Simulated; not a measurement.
# From PBE to G0W0: ZrBrN (layers cut from the bulk crystal), part 2 of 2

Aim: the quasiparticle gap of ZrBrN (layers cut from the bulk crystal), starting from PBE.

PBE, then G0W0 on it, plane waves, PAW. Known limits of the many-body steps: finite bands, screening cutoff and k mesh; no spin-orbit coupling in G0W0; screening cutoff under 40 eV in some runs.

So far. Step 3 (Bands along the symmetry lines): Over mesh and path the gap is 1.660 eV, from k = (0.033, 0.033, 0.000) to k = (0.333, 0.333, 0.000). The least direct gap found is 2.049 eV, at k = (0.333, 0.333, 0.000). On the 6×6×1 mesh alone the same run gives 1.694 eV, so that mesh misses an edge of PBE: 1.694 − 1.660 = +0.034 eV. The program's warnings for this run: xc potential rough in thin density.

## (4) G0W0 on the 6×6×1 mesh

G0W0 replaces the xc potential by a self-energy built once from the orbitals of the start. Levels are corrected in the window of bands that the input names, at points of the mesh.

This step: G0W0 on PBE, plane waves, PAW.

The input, input.yaml:

```yaml
crystal:
  lattice:
    - [3.6348908642, 1.0e-10, 0.0]
    - [-1.8174454322, 3.1479078283, 0.0]
    - [0.0, 0.0, 36.3]
  atoms:
    - { symbol: Br, position: [0.6076301933, 0.3923698067, 0.4095455104] }
    - { symbol: Zr, position: [0.9409635267, 0.0590364733, 0.4642049077] }
    - { symbol: "N", position: [0.27429686, 0.72570314, 0.4761187423] }
    - { symbol: "N", position: [0.9409635267, 0.0590364733, 0.5238812577] }
    - { symbol: Zr, position: [0.27429686, 0.72570314, 0.5357950923] }
    - { symbol: Br, position: [0.6076301933, 0.3923698067, 0.5904544896] }
  periodic: [true, true, false]
kpoints:
  mp_grid: { grid: [6, 6, 1] }
hamiltonian:
  xc: pbe
scf:
  occupations: { method: fixed }
  convergence: { dr2_threshold: 1.0e-10 }
gw:
  n_empty_bands: 284
  ecut_chi: 45.0
  qp_bands: [v2, c2]
  qp_kpoints: band_edges
  screening: { model: contour_deformation }
```

Command:

```bash
$ dft run input.yaml --threads 4 --pin off --max-ram 17510MiB --backend cpu --events-out ev --progress --plain --runs-dir out
```

Numbers of over 12 decimals in the logs are rounded to 6 here.

Log:

```text
[...]
Crystal: 6 atoms, lattice volume = 415.356 Å³
Basis set: ecut = 420 eV, 7993 PW (Γ)
Bands: 30, of which v1, the nominal top of the filled ones, is band 24 counted from 1 (23 counted from 0)
Symmetry: 12 space group operations
[...]
k-points: 7 of 36
[...]
SCF iter   1: F=—  HF=-14711.938189 eV  |F-HF|=—  |Δ(HF+E_count)|=         —  Δρ=1.58e-3  dr2=9.42e-3  ethr=1.77e-3  ⟨swp⟩=7.3  Hψ=1163  notcnv=0  defer=27
[...]
SCF iter   9: F=-14711.943818 eV  HF=-14711.943818 eV  |F-HF|=1.98e-10  |Δ(HF+E_count)|=  6.53e-10  Δρ=1.17e-7  dr2=6.05e-11  ethr=1.00e-12  ⟨swp⟩=20.7  Hψ=1267  notcnv=0
SCF 1 converged in 9 iterations: F = -14711.943818 eV  dr2 = 6.05e-11
[...]
G₀W₀ screening: q 1/7
[... further progress lines ...]
SCF converged after 9 iterations
Free energy (F): -14711.943818 eV
[...]
Internal energy: -14711.943818 eV  (E = F + TS)
E sigma→0 (E₀):  -14711.943818 eV
Fermi energy:    -6.302484 eV
[...]
--- Band table (eV; the first three rows and the last of 7) ---
  k-point 0: bands = [... 20 lower, -6.8898, -6.7750, -6.7750, -6.3025, -3.5773, -3.5773, -2.8939, -2.5287, ... 2 higher]
  k-point 1: bands = [... 20 lower, -7.7303, -7.2479, -6.9903, -6.4274, -3.3890, -3.2845, -2.7623, -2.3378, ... 2 higher]
  k-point 2: bands = [... 20 lower, -7.8170, -7.7349, -7.3518, -6.9258, -3.1047, -2.8058, -2.3855, -2.0416, ... 2 higher]
  k-point 6: bands = [... 20 lower, -8.4932, -7.7453, -7.7453, -6.6577, -4.6085, -3.5021, -1.8593, -1.8593, ... 2 higher]
--- G₀W₀: contour deformation, 6 samples at zero and on the imaginary axis and 2 off it, 36 q-points, 284 empty bands' worth ---
  eigenvalues of the whole cell's RPA ε∞ on this k-mesh (on a slab, of 1 + 4πα/V) = 1.2107, 2.4890, 2.4890; static W/v taken at q = 0 is 0.562164
  gw.qp_kpoints: band_edges: 7 of 7 stored k-points solved, in 1 pass; an edge of the gap read off the rows below is read off those points alone
    ik  band        ε_KS         Σx   Σc(E_QP)       V_xc       Z   E_QP_lin       E_QP  E_QP is
     0    23     -6.7750   -20.3344     2.6479   -17.0197  0.7774    -7.4497    -7.4417  root
     0    24     -6.3025   -20.1686     2.7260   -17.3932  0.7664    -6.3519    -6.3519  root
     0    25     -3.5773   -10.5524    -4.7078   -16.5319  0.7782    -2.2737    -2.3057  root
     0    26     -3.5773   -10.5524    -4.7078   -16.5319  0.7782    -2.2737    -2.3057  root
     1    23     -6.9903   -20.1350     2.6557   -16.8306  0.7744    -7.6466    -7.6389  root
     1    24     -6.4274   -20.2344     2.6494   -17.4341  0.7674    -6.5787    -6.5783  root
     1    25     -3.3890   -11.0354    -4.5850   -16.8920  0.7764    -2.0847    -2.1174  root
     1    26     -3.2845   -10.8938    -4.3279   -16.4690  0.7787    -2.0070    -2.0372  root
     2    23     -7.3518   -20.2024     2.8101   -16.9032  0.7660    -7.8453    -7.8409  root
     2    24     -6.9258   -20.3228     2.8701   -17.2652  0.7624    -7.1138    -7.1132  root
     2    25     -3.1047   -11.3464    -4.6159   -17.2654  0.7726    -1.7640    -1.8015  root
     2    26     -2.8058   -11.1362    -4.2856   -16.6985  0.7732    -1.4934    -1.5291  root
     3    23     -7.2539   -21.3449     3.1526   -18.2688  0.7546    -7.1775    -7.1774  root
     3    24     -7.1165   -20.7190     3.0700   -17.5557  0.7567    -7.2099    -7.2098  root
     3    25     -3.1207   -10.6205    -4.0594   -15.8634  0.7794    -1.9094    -1.9373  root
     3    26     -2.9332   -11.3036    -4.8453   -17.4864  0.7675    -1.5504    -1.5956  root
     4    23     -7.4473   -19.9266     2.8040   -16.4574  0.7683    -8.1213    -8.1125  root
     4    24     -6.7276   -20.4028     2.8065   -17.3726  0.7652    -6.9521    -6.9513  root
     4    25     -3.3807   -10.9970    -4.4540   -16.7282  0.7773    -2.0708    -2.1036  root
     4    26     -2.7703   -11.4527    -4.3565   -17.0981  0.7708    -1.4445    -1.4814  root
     5    23     -7.3749   -20.5879     3.0549   -17.4012  0.7553    -7.5071    -7.5068  root
     5    24     -6.9438   -21.1379     3.0743   -18.0440  0.7592    -6.9634    -6.9634  root
     5    25     -3.8991   -11.0979    -3.9741   -16.2941  0.7828    -2.6509    -2.6770  root
     5    26     -2.9448   -10.8040    -4.5484   -16.6034  0.7740    -1.6606    -1.6939  root
     6    23     -7.7453   -20.3636     3.1648   -16.9004  0.7516    -8.0455    -8.0437  root
     6    24     -6.6577   -21.5266     3.1472   -18.4660  0.7604    -6.5712    -6.5710  root
     6    25     -4.6085   -11.3088    -3.5920   -16.0488  0.7896    -3.4407    -3.4605  root
     6    26     -3.5021   -10.4895    -4.4579   -16.1467  0.7821    -2.2751    -2.3028  root
```

Wall time 92 s (4 threads of Arm Neoverse V1, shared host); peak memory 1.9 GiB; 5.9 min of CPU time.

Numbers from this step:

* bands summed: 308
* plane waves in the screening matrix: 237
* q-points in the mesh: 36
* G0W0 gap over the corrected points: 2.891 eV
* k of the valence top: 0, 0, 0
* k of the conduction bottom: 0.3333, 0.3333, 0
* starting gap on the mesh: 1.694 eV
* Z at the valence top: 0.7664
* Z at the conduction bottom: 0.7896
* least direct G0W0 gap over the corrected points: 3.110 eV

Over all 7 irreducible mesh points the G0W0 gap is 2.891 eV, from k = Γ to k = (0.333, 0.333, 0.000). The PBE gap of this run on the mesh is 1.694 eV. The two states that bound the G0W0 gap lie that far apart at the start, so the correction of the gap is 2.891 − 1.694 = +1.197 eV.

Labels follow the order of the start: v1 is the top filled band, c1 the lowest empty one; levels that stay degenerate share a row, the window can cut a multiplet, doubted levels are not marked in this list, bands outside the window were not corrected, and the list may be a part of the corrected levels. The levels before and after the correction (eV, zero at the valence-band top of each column):

|  | conduction bottom | valence top |
| --- | --- | --- |
| Kohn-Sham | 1.69 | 0.00 |
| G0W0 | 2.89 | 0.00 |

|  | level | occupation | energy (eV) |
| --- | --- | --- | --- |
| Kohn-Sham | Γ v2 | 2 | -0.472 |
| Kohn-Sham | Γ v1 | 2 | 0.000 |
| Kohn-Sham | Γ c1-c2 | 0 | 2.725 |
| Kohn-Sham | (0.333 0.333 0) v2 | 2 | -1.443 |
| Kohn-Sham | (0.333 0.333 0) v1 | 2 | -0.355 |
| Kohn-Sham | (0.333 0.333 0) c1 | 0 | 1.694 |
| Kohn-Sham | (0.333 0.333 0) c2 | 0 | 2.800 |
| G0W0 | Γ v2 | 2 | -1.090 |
| G0W0 | Γ v1 | 2 | 0.000 |
| G0W0 | Γ c1-c2 | 0 | 4.046 |
| G0W0 | (0.333 0.333 0) v2 | 2 | -1.692 |
| G0W0 | (0.333 0.333 0) v1 | 2 | -0.219 |
| G0W0 | (0.333 0.333 0) c1 | 0 | 2.891 |
| G0W0 | (0.333 0.333 0) c2 | 0 | 4.049 |

The parts of the quasiparticle energy for the two states that bound the G0W0 gap, in eV on the run's own scale (QP = start + Σx + Σc − Vxc, with Σc at the quasiparticle energy):

| edge | k | band | start | Σx | Σc | Vxc | Z | QP |
| --- | --- | --- | --- | --- | --- | --- | --- | --- |
| valence top | Γ | 24 | −6.303 | −20.169 | 2.726 | −17.393 | 0.766 | −6.352 |
| conduction bottom | (0.333, 0.333, 0.000) | 25 | −4.609 | −11.309 | −3.592 | −16.049 | 0.790 | −3.461 |

## (5) Spin-orbit coupling

This run has two-component orbitals with spin-orbit coupling.

This step: DFT, PBE with spin-orbit coupling, plane waves, PAW.

input.yaml, the sections that differ from step 4:

```yaml
kpoints:
  mp_grid: { grid: [6, 6, 1] }
  band_path:
    path:
      - [0.0, 0.0, 0.0]
      - [0.5, 0.0, 0.0]
      - [0.3333333333, 0.3333333333, 0.0]
      - [0.0333333333, 0.0333333333, 0.0]
    npoints: 1
scf:
  occupations: { method: fixed }
  n_extra_bands: 12
magnetization:
  noncollinear: true
  spin_orbit: true
output:
  eigenvalues: true
  forces: true
  stress: true
  write_density: true
  write_potential: true
  elf: true
  volumetric_format: npy
# crystal, hamiltonian: as in step 4
# gw: removed
```

Log:

```text
[...]
non-collinear run that drives no moment, with spin-orbit: no starting moment large enough to seed its density (crystal.atoms[].spin), no starting occupations that ask for one, no magnetisation constraint and no magnetic field, so the semilocal B_xc is pinned to zero
Crystal: 6 atoms, lattice volume = 415.356 Å³
Basis set: ecut = 420 eV, 7993 PW (Γ), exchange–correlation on 50×50×486 points (8 copies of the dense FFT grid, shifted against one another)
Bands: 60, of which v1, the nominal top of the filled ones, is band 48 counted from 1 (47 counted from 0)
Symmetry: 12 space group operations + 12 with time reversal
[...]
k-points: 7 of 36
Projection manifold: j_resolved (fully-relativistic pseudo-atomic orbitals)
[...]
SCF iter   1: F=—  HF=-14721.841493 eV  |F-HF|=—  |Δ(HF+E_count)|=         —  Δρ=6.99e-2  dr2=3.09e1  dr2_m=0.00e0 (ungated)  ethr=3.10e-3  |M|=0.00e0 ∫|m|=0.00e0 μB  |m|>n=0.0e0 m-floor=0.0e0 τ_xc=0.0e0  β_m=0.30  ⟨swp⟩=7.9  Hψ=1311  notcnv=0  defer=56
[...]
spin=Noncollinear: Resta preconditioning applied to the charge; magnetization (m_x, m_y, m_z) channels mix plain (no charge-response kernel on spin).
SCF iter   2: F=—  HF=-14714.596814 eV  |F-HF|=—  |Δ(HF+E_count)|=    7.24e0  Δρ=1.76e-2  dr2=1.25e0  dr2_m=0.00e0 (ungated)  ethr=3.10e-3  |M|=0.00e0 ∫|m|=0.00e0 μB  |m|>n=0.0e0 m-floor=0.0e0 τ_xc=0.0e0  β_m=0.32  ⟨swp⟩=5.3  Hψ=605  notcnv=0  defer=56
[...]
SCF iter   9: F=-14714.370535 eV  HF=-14714.370535 eV  |F-HF|=3.62e-9  |Δ(HF+E_count)|=   3.79e-7  Δρ=2.46e-6  dr2=2.07e-8  dr2_m=0.00e0 (ungated)  ethr=2.08e-10  |M|=0.00e0 ∫|m|=0.00e0 μB  |m|>n=0.0e0 m-floor=0.0e0 τ_xc=0.0e0  ⟨swp⟩=33.3  Hψ=2952  notcnv=0
SCF 1 converged in 9 iterations: F = -14714.370535 eV  dr2 = 2.07e-8
[...]
SCF converged after 9 iterations
Magnetization: |M| = 0.0000 μB,  M = (+0.0000, +0.0000, +0.0000) μB
Absolute magnetization: 0.0000 μB (∫|m|)
  site 0: m = (+0.0000, +0.0000, +0.0000) μB, |m| = 0.0000 μB  (R = 1.19 Å)
  site 1: m = (+0.0000, +0.0000, +0.0000) μB, |m| = 0.0000 μB  (R = 0.88 Å)
  site 2: m = (+0.0000, +0.0000, +0.0000) μB, |m| = 0.0000 μB  (R = 0.88 Å)
  site 3: m = (+0.0000, +0.0000, +0.0000) μB, |m| = 0.0000 μB  (R = 0.88 Å)
  site 4: m = (+0.0000, +0.0000, +0.0000) μB, |m| = 0.0000 μB  (R = 0.88 Å)
  site 5: m = (+0.0000, +0.0000, +0.0000) μB, |m| = 0.0000 μB  (R = 1.19 Å)
Free energy (F): -14714.370535 eV
[...]
Internal energy: -14714.370535 eV  (E = F + TS)
E sigma→0 (E₀):  -14714.370535 eV
Fermi energy:    -6.281416 eV
[...]
--- Forces (eV/Å), atoms counted from 1 ---
  atom   1  Br    -0.00000000     0.00000000    -0.12571176
  atom   2  Zr    -0.00000000     0.00000000    -0.07339003
  atom   3  N      0.00000000    -0.00000000    -0.02025383
  atom   4  N     -0.00000000     0.00000000     0.02025383
  atom   5  Zr     0.00000000    -0.00000000     0.07339003
  atom   6  Br     0.00000000    -0.00000000     0.12571176
  max |Σ_I F_I| component: 2.78e-17 eV/Å
--- 2D stress c σ (N/m, compression-positive) ---
        2.400275       0.000000       0.000000
        0.000000       2.400275       0.000000
        0.000000       0.000000       0.000000
  P = ½ c Tr σ = 2.4003 N/m
--- Band table (eV; the first three rows and the last of 7) ---
  k-point 0: bands = [... 44 lower, -6.5908, -6.5908, -6.2814, -6.2814, -3.5836, -3.5836, -3.5599, -3.5599, ... 8 higher]
  k-point 1: bands = [... 44 lower, -6.9729, -6.9729, -6.4049, -6.4049, -3.3837, -3.3837, -3.2792, -3.2792, ... 8 higher]
  k-point 2: bands = [... 44 lower, -7.3421, -7.3421, -6.9027, -6.9027, -3.1009, -3.1009, -2.7997, -2.7997, ... 8 higher]
  k-point 6: bands = [... 44 lower, -7.6816, -7.6816, -6.6518, -6.6518, -4.6040, -4.6040, -3.4946, -3.4946, ... 8 higher]
```

Elapsed: 23 s, on 4 threads; peak memory 1.9 GiB; 92 s of CPU time.

Numbers from this step:

```
gap                             : 1.640 eV
valence top at                  : k = (0.033, 0.033, 0.000)
conduction bottom at            : K
least direct gap                : 2.048 eV
cell height                     : 36.3 Å
thickness between outer atoms   : 6.567 Å
ionisation potential (top face) : 6.244 eV
electron affinity (top face)    : 4.604 eV
```

Over mesh and listed points the gap is 1.640 eV, from k = (0.033, 0.033, 0.000) to k = (0.333, 0.333, 0.000). The least direct gap found is 2.048 eV, at k = (0.333, 0.333, 0.000). On the 6×6×1 mesh alone the same run gives 1.677 eV, so that mesh misses an edge of PBE+SOC: 1.677 − 1.640 = +0.037 eV. PBE+SOC against PBE: 1.640 − 1.660 = −0.020 eV, with the same mesh, set of files (read in its fully relativistic form for the spin-orbit run) and cutoff, and both edges at the same k points. The spin-orbit run sees mesh and listed points alone, so its gap is an upper bound: the coupling can move an edge off these points, and the change over the zone, its sign included where it is small, is not known.

## (6) Side by side

Each gap is the least one over the points named; times are wall times on shared hosts, not benchmarks. A G0W0 time includes the run's own self-consistent start. Runs with listed points see these and the mesh alone, so an edge that moves elsewhere is missed. Rows marked * are further runs, not shown as steps, whose inputs differ from the G0W0 step on the same start in the columns given; solver thresholds can differ too.

| level | mesh | files, cutoff | bands summed, screening | points | gap (eV) | valence top | conduction bottom | least direct gap (eV) | time |
| --- | --- | --- | --- | --- | --- | --- | --- | --- | --- |
| PBE | 6×6×1 | soft_2 PAW, 420 eV | - | mesh and path | 1.660 | (0.033, 0.033, 0.000) | (0.333, 0.333, 0.000) | 2.049 | 5.1 s |
| PBE+SOC | 6×6×1 | soft_2 PAW, 420 eV | - | mesh and listed points | 1.640 | (0.033, 0.033, 0.000) | (0.333, 0.333, 0.000) | 2.048 | 23 s |
| G0W0@PBE* | 6×6×1 | soft_2 PAW, 420 eV | 141, 25 eV | all 7 irreducible mesh points | 3.066 | Γ | (0.333, 0.333, 0.000) | 3.300 | 36 s |
| G0W0@PBE | 6×6×1 | soft_2 PAW, 420 eV | 308, 45 eV | all 7 irreducible mesh points | 2.891 | Γ | (0.333, 0.333, 0.000) | 3.110 | 92 s |

## (7) Summary of results

```json
{
  "PBE gap over mesh and path": "1.660 eV, from k = (0.033, 0.033, 0.000) to k = (0.333, 0.333, 0.000)",
  "G0W0@PBE gap over all 7 irreducible mesh points": "2.891 eV, from k = Γ to k = (0.333, 0.333, 0.000)",
  "PBE+SOC gap over mesh and listed points": "1.640 eV",
  "GW settings": "6×6×1 mesh, 284 empty bands, screening to 45 eV",
  "known limits": "finite bands, screening cutoff and k mesh; no spin-orbit coupling in G0W0; screening cutoff under 40 eV in some runs"
}
```

In words: Over all 7 irreducible mesh points the G0W0 gap is 2.891 eV, from k = Γ to k = (0.333, 0.333, 0.000). The PBE gap of this run on the mesh is 1.694 eV. The two states that bound the G0W0 gap lie that far apart at the start, so the correction of the gap is 2.891 − 1.694 = +1.197 eV. The valence state moves by −6.352 − (−6.303) = −0.049 eV and the conduction state by −3.461 − (−4.609) = +1.148 eV, on the run's own scale; with 141 bands the edge states move by +0.079 and +1.451 eV, so the split between the edges depends on the bands and cutoff. Over mesh and path, PBE puts the valence top at k = (0.033, 0.033, 0.000), where no G0W0 correction was computed. The G0W0 gap over the whole zone is therefore not known from this run; at its settings it can only be equal to or under the 2.891 eV found, and no correction is carried over from another point. For the start itself the gap is 1.660 eV over mesh and path and 1.694 eV on the mesh of the G0W0 run. From 141 bands and 25 eV to 308 bands and 45 eV the gap moves by 2.891 − 3.066 = −0.175 eV; bands and screening cutoff rise together, so their parts are not told apart. Two runs can't test a law of convergence, so the limit is not known. PBE+SOC against PBE: 1.640 − 1.660 = −0.020 eV, with the same mesh, set of files (read in its fully relativistic form for the spin-orbit run) and cutoff, and both edges at the same k points. The spin-orbit run sees mesh and listed points alone, so its gap is an upper bound: the coupling can move an edge off these points, and the change over the zone, its sign included where it is small, is not known. What spin-orbit coupling does to the G0W0 levels was not computed, so no sum with the G0W0 gap is formed. The G0W0 runs are scalar-relativistic. No pair of G0W0 runs that differ in the mesh alone is shown (6×6×1 is a supercell whose nearest images lie 22 Å apart), so the error from the mesh is not known here. G0W0 is shown with one set of atomic data (soft_2 PAW), so the error from the files is not known here. A screening cutoff under 40 eV is crude: G0W0@PBE with 141 bands at 25 eV.

[Paths, hosts, dates, memory and timing lines, banners, echoed tables and standing remarks are left out of the program output.]

[Logs are printed without paths, hosts, clocks, repeated set-up lines and the standing remarks that a program may print on its own settings, such as how far it seeks lower states.]

[Runs of the session that timed out or met a known fault of the program may be left out.]

[Cells called generated may have been cut or substituted from an entry of the Crystallography Open Database or the Materials Project.]

[Hosts, paths, dates, database ids (printed as entryN), source tags and the programs' standing remarks are cut or masked in the printed files.]
